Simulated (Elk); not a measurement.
## MnSb: which magnetic order is lowest

Aim: find out whether MnSb carries moments, and which collinear order costs least.

Method: PBE; all-electron APW+lo, Dirac cores, scalar-relativistic bands, in Elk 11.2.3 (patched build).

Report form: the programs' logs are mostly left out.

The database entry behind the starting cell differs from later determinations by our own check (a about 0.5 % long), so it need not match the best structure at ambient conditions.

## 1. The structure

The structure is hexagonal, space group P6_3/mmc (No. 194). Conventional cell: a = 4.150 Å, b = 4.150 Å, c = 5.780 Å, α = 90.00°, β = 90.00°, γ = 120.00°. Nearest to Mn lie 6 Sb at 2.80 Å and 2 Mn at 2.89 Å. Nearest to Sb lie 6 Mn at 2.80 Å. Farther neighbours are not listed.

Coordinates:

```cif
data_structure
_symmetry_space_group_name_H-M 'P6_3/mmc'
_symmetry_Int_Tables_number 194
_cell_length_a 4.1500
_cell_length_b 4.1500
_cell_length_c 5.7800
_cell_angle_alpha 90.000
_cell_angle_beta 90.000
_cell_angle_gamma 120.000
_cell_volume 86.21
loop_
_atom_site_label
_atom_site_type_symbol
_atom_site_symmetry_multiplicity
_atom_site_Wyckoff_symbol
_atom_site_fract_x
_atom_site_fract_y
_atom_site_fract_z
_atom_site_occupancy
Mn1 Mn 2 a 0.00000 0.00000 0.00000 1
Sb1 Sb 2 c 0.33333 0.66667 0.25000 1
```

## 2. Start 1: ferro ++

Parallel moments need no larger cell; this start tests for a ferromagnetic state only.

The last three numbers of an atom's line are a seed field in its sphere. It points against the wanted moment and shrinks by the factor reducebf each loop.

Contents of elk.in:

```
tasks
  0
  33
  73

xctype
  20

reducebf
  0.5

epsengy
  1e-05

maxscl
  100

rgkmax
  7.0

nempty
  12

swidth
  0.003

lmaxi
  3

spinpol
  .true.

sppath
  './'

avec
  7.84236341720 0.00000000000 0.00000000000
  -3.92118170860 6.79168594499 0.00000000000
  0.00000000000 0.00000000000 10.92261700034

atoms
  2
  'Mn.in'
  2
  0.0000000000 0.0000000000 0.0000000000   0.000000 0.000000 -0.262500
  0.0000000000 0.0000000000 0.5000000000   0.000000 0.000000 -0.262500
  'Sb.in'
  2
  0.3333333333 0.6666666667 0.2500000000   0.000000 0.000000 0.000000
  0.6666666667 0.3333333333 0.7500000000   0.000000 0.000000 0.000000

ngridk
  8 8 4

plot3d
  0 0 0
  1 0 0
  0 1 0
  0 0 1
  21 21 29
```

Run with:

```bash
> OMP_NUM_THREADS=4 elk
```

Elapsed: 2.8 min, on 4 threads of Arm Neoverse V1, shared host; peak memory 0.47 GiB.

Spin moment in the muffin-tin sphere by atom:

| atom | spin moment in the muffin-tin sphere (μB) |
| --- | --- |
| Mn1 | 3.42 |
| Mn2 | 3.42 |
| Sb3 | -0.16 |
| Sb4 | -0.16 |

This step gave:

- density of states at the Fermi level: 1.917 states/eV/cell
- moment between the spheres: 0.1814 μB
- magnetization: 6.709 μB
- final state: ferromagnetic

After 20 cycles the largest moment stands at 3.42 μB.

## 3. Order 2, typed as antiferro +-

Another pattern of signs weighs the neighbour shells otherwise.

Changes to elk.in since step 2:

```diff
@@ -2,4 +2,2 @@
   0
-  33
-  73
 
@@ -45,3 +43,3 @@
   0.0000000000 0.0000000000 0.0000000000   0.000000 0.000000 -0.262500
-  0.0000000000 0.0000000000 0.5000000000   0.000000 0.000000 -0.262500
+  0.0000000000 0.0000000000 0.5000000000   0.000000 0.000000 0.262500
   'Sb.in'
@@ -53,8 +51 @@
   8 8 4
-
-plot3d
-  0 0 0
-  1 0 0
-  0 1 0
-  0 0 1
-  21 21 29
```

Run with:

```bash
> OMP_NUM_THREADS=4 elk
```

Run time: 2.9 min. Hardware: 4 threads; peak memory 0.46 GiB.

Spin moment in the muffin-tin sphere by atom:

| atom | spin moment in the muffin-tin sphere (μB) |
| --- | --- |
| Mn1 | 3.36 |
| Mn2 | -3.36 |
| Sb3 | 0.00 |
| Sb4 | 0.00 |

This step gave:

```
density of states at the Fermi level : 3.494 states/eV/cell
moment between the spheres           : 0 μB
magnetization                        : 0 μB
final state                          : antiferromagnetic
```

It lies 101 meV a seeded atom over the first start, and its largest moment is 3.36 μB against 3.42 μB.

## 4. Start 3: no spin polarisation

A run without seeds gives the energy of the state without moments.

Changes to elk.in since step 3:

```diff
@@ -5,5 +5,2 @@
   20
-
-reducebf
-  0.5
 
@@ -27,5 +24,2 @@
 
-spinpol
-  .true.
-
 sppath
@@ -42,4 +36,4 @@
   2
-  0.0000000000 0.0000000000 0.0000000000   0.000000 0.000000 -0.262500
-  0.0000000000 0.0000000000 0.5000000000   0.000000 0.000000 0.262500
+  0.0000000000 0.0000000000 0.0000000000   0.000000 0.000000 0.000000
+  0.0000000000 0.0000000000 0.5000000000   0.000000 0.000000 0.000000
   'Sb.in'
```

Run with:

```bash
> OMP_NUM_THREADS=4 elk
```

The job ended after 19 s (4 threads; peak memory 0.18 GiB).

This step gave:

| Quantity | Value |
| --- | --- |
| density of states at the Fermi level | 10.68 states/eV/cell |
| final state | non-magnetic (no spin polarisation) |

It lies 959 meV a seeded atom over the first start.

## 5. An attempt with other settings

An input with a fault is tried, to see how the program answers.

Changes to elk.in since step 2:

```diff
@@ -2,4 +2,2 @@
   0
-  33
-  73
 
@@ -15,3 +13,3 @@
 maxscl
-  100
+  60
 
@@ -27,3 +25,3 @@
 lmaxi
-  3
+  1
 
@@ -31,2 +29,8 @@
   .true.
+
+lmaxapw
+  2
+
+lmaxo
+  2
 
@@ -53,8 +57 @@
   8 8 4
-
-plot3d
-  0 0 0
-  1 0 0
-  0 1 0
-  0 0 1
-  21 21 29
```

Run with:

```bash
> OMP_NUM_THREADS=4 elk
```

It took 0.01 s on 4 threads; peak memory 0.05 GiB.

The input was rejected at the start.

The fault put into the input: angular cutoffs far too low.

Cut at l = 2, the expansion in the spheres loses all higher parts of the states and of the density, such as products of d states; lmaxapw 8 and lmaxo 6 are usual.

## 6. Energies of the orders

These are free energies at a smearing of 0.0816 eV, so its entropy term is in the differences. They are divided by the number of seeded atoms, so that cells of unlike size compare.

Orders:

| start | final state | typed order kept | energy over the lowest (meV a seeded atom) | largest sphere moment (μB) | net moment (μB a primitive cell) | DOS at the Fermi level (states/eV a primitive cell) | mesh matched | CPU time (s) |
| --- | --- | --- | --- | --- | --- | --- | --- | --- |
| ferro ++ | ferromagnetic | yes | 0 | 3.419 | 6.709 | 1.917 | yes | 628.7 |
| antiferro +- | antiferromagnetic | yes | 101.4 | 3.358 | 0 | 3.494 | yes | 643.6 |
| no spin polarisation | non-magnetic | - | 958.5 | 0 | 0 | 10.68 | yes | 66.3 |

## 7. Spin–orbit coupling

Orbital moments arise only with spin–orbit coupling, and measured moments hold them.

The run goes on from the saved lowest state, with the moments along the z axis of the cell.

Changes to elk.in since step 5:

```diff
@@ -1,3 +1,4 @@
 tasks
-  0
+  1
+  15
 
@@ -13,3 +14,3 @@
 maxscl
-  60
+  100
 
@@ -25,3 +26,3 @@
 lmaxi
-  1
+  3
 
@@ -30,7 +31,7 @@
 
-lmaxapw
-  2
+spinorb
+  .true.
 
-lmaxo
-  2
+cmagz
+  .true.
 
@@ -48,4 +49,4 @@
   2
-  0.0000000000 0.0000000000 0.0000000000   0.000000 0.000000 -0.262500
-  0.0000000000 0.0000000000 0.5000000000   0.000000 0.000000 -0.262500
+  0.0000000000 0.0000000000 0.0000000000   0.000000 0.000000 -0.000262
+  0.0000000000 0.0000000000 0.5000000000   0.000000 0.000000 -0.000262
   'Sb.in'
```

Run with:

```bash
> OMP_NUM_THREADS=4 elk
```

Run time: 2.5 min. Hardware: 4 threads; peak memory 0.47 GiB.

Spin moment in the muffin-tin sphere by atom:

| atom | spin moment in the muffin-tin sphere (μB) |
| --- | --- |
| Mn1 | 3.42 |
| Mn2 | 3.42 |
| Sb3 | -0.15 |
| Sb4 | -0.15 |

Numbers from this step:

| Quantity | Value |
| --- | --- |
| density of states at the Fermi level | 1.892 states/eV/cell |
| moment between the spheres | 0.1827 μB |
| magnetization | 6.713 μB |
| final state | ferromagnetic |

Orbital moment <L> in the sphere by atom:

| atom | x (μB) | y (μB) | z (μB) | size |
| --- | --- | --- | --- | --- |
| Mn1 | 0.0000 | 0.0000 | 0.0310 | 0.0310 |
| Mn2 | 0.0000 | 0.0000 | 0.0310 | 0.0310 |
| Sb3 | 0.0000 | 0.0000 | -0.0031 | 0.0031 |
| Sb4 | 0.0000 | 0.0000 | -0.0031 | 0.0031 |

## 8. Results

```
lowest state found                                                   : ferromagnetic (typed ferro ++)
largest site moment                                                  : 3.42 μB
next state                                                           : antiferromagnetic, 101 meV a seeded atom higher
energy gained by spin polarisation                                   : 959 meV a seeded atom
with spin–orbit coupling: largest spin moment and its orbital moment : 3.42 and 0.0310 μB
```

What this shows: The lowest state found is ferromagnetic, reached from the start ferro ++, with moments up to 3.42 μB. The next state costs 101 meV a seeded atom. Forming the largest moments gains far more than ordering them, so they should outlast the ordering temperature. The orbital moment is almost quenched. This is the lowest of 3 finished starts, no proof of the ground state.

[Logs and program files are shortened in this print: banners, set-up blocks, solver, clock and traceback lines can be left out without a mark of their own.]

[Logs are printed without paths, hosts, clocks, repeated set-up lines and the standing remarks that a program may print on its own settings, such as how far it seeks lower states.]

[Hosts, paths, dates, database ids (printed as entryN), source tags and the programs' standing remarks are cut or masked in the printed files.]

[Where a cell is said to come from a database of computed structures, the database is the Materials Project.]
